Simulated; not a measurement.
Planning a run of the program on Ga2Se3 (Imm2). The input:

```yaml
crystal:
  lattice:
    - [-1.92872822, 5.83371546, 2.81172783]
    - [1.92872822, -5.83371546, 2.81172783]
    - [1.92872822, 5.83371546, -2.81172783]
  atoms:
    - { symbol: Ga, position: [0.66911762, 0.00901808, 0.66009953] }
    - { symbol: Ga, position: [0.34891855, 0.00901808, 0.33990047] }
    - { symbol: Se, position: [0.3976343, 0.23642511, 0.16120919] }
    - { symbol: Se, position: [0.07521592, 0.23642511, 0.83879081] }
    - { symbol: Se, position: [0.7591136, 0.25911361, 0.5] }
kpoints:
  mp_grid: { grid: [6, 6, 6] }
hamiltonian:
  xc: lda
  pseudopotentials: { kind: paw, paw: { folder: soft_1 }, xc_functional: pbe }
scf:
  occupations: { method: fixed }
gw:
  n_empty_bands: 465
  ecut_chi: 138
  qp_bands: [v2, c2]
  qp_kpoints: band_edges
  screening: { model: contour_deformation }
```

```sh
dft run input.yaml --threads 3 --pin off --max-ram 92160MiB --backend cuda --events-out ev --progress --plain --runs-dir out --devices 1 --max-vram 13GiB
```

How long will it take on 1 × NVIDIA H100 80GB HBM3 (shared by 6 runs) with 3 threads of AMD EPYC 7R13 (Zen 3), shared host, and how much memory?

It took 5 min; on shared hardware allow 2.5 min to 10 min. Peak host memory was 4.2 GiB. The sizes that set the cost: 2513 plane waves a state, 46 irreducible k points, 502 bands summed, 485 plane waves in the screening and 9 SCF cycles.

The screening grows as filled bands × empty bands × pairs of k points, times the square of the screening basis for the matrix.

[Paths, hosts, dates, memory and timing lines, banners, echoed tables and standing remarks are left out of the program output.]

[Logs are printed without paths, hosts, clocks, repeated set-up lines and the standing remarks that a program may print on its own settings, such as how far it seeks lower states.]

[Runs of the session that timed out or met a known fault of the program may be left out.]

[Cells called generated may have been cut or substituted from an entry of the Crystallography Open Database or the Materials Project.]

[Hosts, paths, dates, database ids (printed as entryN), source tags and the programs' standing remarks are cut or masked in the printed files.]
